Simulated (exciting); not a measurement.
NaYS2, space group R-3m, S K edge of atom 2, with 3 Y at 2.74 Å and 3 Na at 2.91 Å (distorted octahedral, site symmetry 3m); the tensor is averaged over the atoms equivalent by symmetry. Method: exciting, all-electron LAPW+lo, LDA, exchange and screened direct term (singlet BSE), 3×3×3 shifted k points, 36 conduction bands, |G+q| up to 3 bohr⁻¹, full RPA screening with nempty = 65, Lorentzian half width 0.45 eV.

```xyz
4
Lattice="1.9802 1.1433 6.6223 -1.9802 1.1433 6.6223 0.0000 -2.2865 6.6223" Properties=species:S:1:pos:R:3 pbc="T T T"
Y     0.0000    0.0000    9.9335
S     0.0000    0.0000   15.0473
S     0.0000    0.0000    4.8197
Na    0.0000    0.0000    0.0000
```

Energy from the Kohn–Sham onset, core level to the lowest empty state found on the meshes used; scaled to the maximum of the polarisation mean:

```
E (eV)  curve 1  curve 2
  -4.5     0.03     0.02
  -4.0     0.03     0.03
  -3.5     0.04     0.03
  -3.0     0.05     0.04
  -2.5     0.07     0.06
  -2.0     0.11     0.08
  -1.5     0.20     0.12
  -1.0     0.48     0.24
  -0.5     0.66     0.44
   0.0     0.57     0.63
   0.5     0.57     0.75
   1.0     0.50     0.73
   1.5     0.58     0.84
   2.0     0.71     0.99
   2.5     0.95     1.00
   3.0     1.10     0.91
   3.5     1.21     0.88
   4.0     1.08     0.81
   4.5     0.90     0.80
   5.0     0.80     0.90
   5.5     0.75     0.98
   6.0     0.59     0.74
   6.5     0.47     0.60
   7.0     0.45     0.54
   7.5     0.41     0.54
   8.0     0.36     0.43
   8.5     0.35     0.35
   9.0     0.39     0.33
   9.5     0.39     0.33
  10.0     0.38     0.31
  10.5     0.40     0.34
  11.0     0.41     0.40
  11.5     0.43     0.38
  12.0     0.44     0.34
  12.5     0.45     0.34
  13.0     0.42     0.31
  13.5     0.40     0.31
  14.0     0.37     0.35
  14.5     0.36     0.38
  15.0     0.31     0.39
  15.5     0.29     0.37
  16.0     0.23     0.32
  16.5     0.23     0.27
  17.0     0.23     0.25
  17.5     0.22     0.24
  18.0     0.22     0.23
  18.5     0.27     0.25
```

Question: The curves are the diagonal elements of Im ε for ε ∥ c and ⊥ c. Which is which?

Curve 1: ε ∥ c, maxima -0.6 eV (0.67), 3.5 eV (1.21) and 12.7 eV (0.45); 1 lower ones aren't listed. Curve 2: ε ⊥ c, maxima 0.6 eV (0.76), 2.2 eV (1.03) and 5.4 eV (0.99); 3 lower ones aren't listed. A K edge probes the empty p states along ε, which follow the bonds' lengths and directions.

Measured cost of this study's runs, whether or not they are used above (exciting, LDA, LAPW, NaYS2, 4 atoms, k-mesh 3×3×3), all on 2 MPI ranks of Arm Neoverse V1, shared host:

| run | empty bands | runs | wall time |
| --- | --- | --- | --- |
| SCF | – | 2 | 27 to 28 s each |
| core-level BSE | 36 | 1 | 18 min |

Each time is that of one step. Some steps read the files of earlier runs, which need not all be listed here.

[Banner, clock and machine lines of the logs are left out without a mark of their own.]

[Logs are printed without paths, hosts, clocks, repeated set-up lines and the standing remarks that a program may print on its own settings, such as how far it seeks lower states.]

[Hosts, paths, dates, database ids (printed as entryN), source tags and the programs' standing remarks are cut or masked in the printed files.]
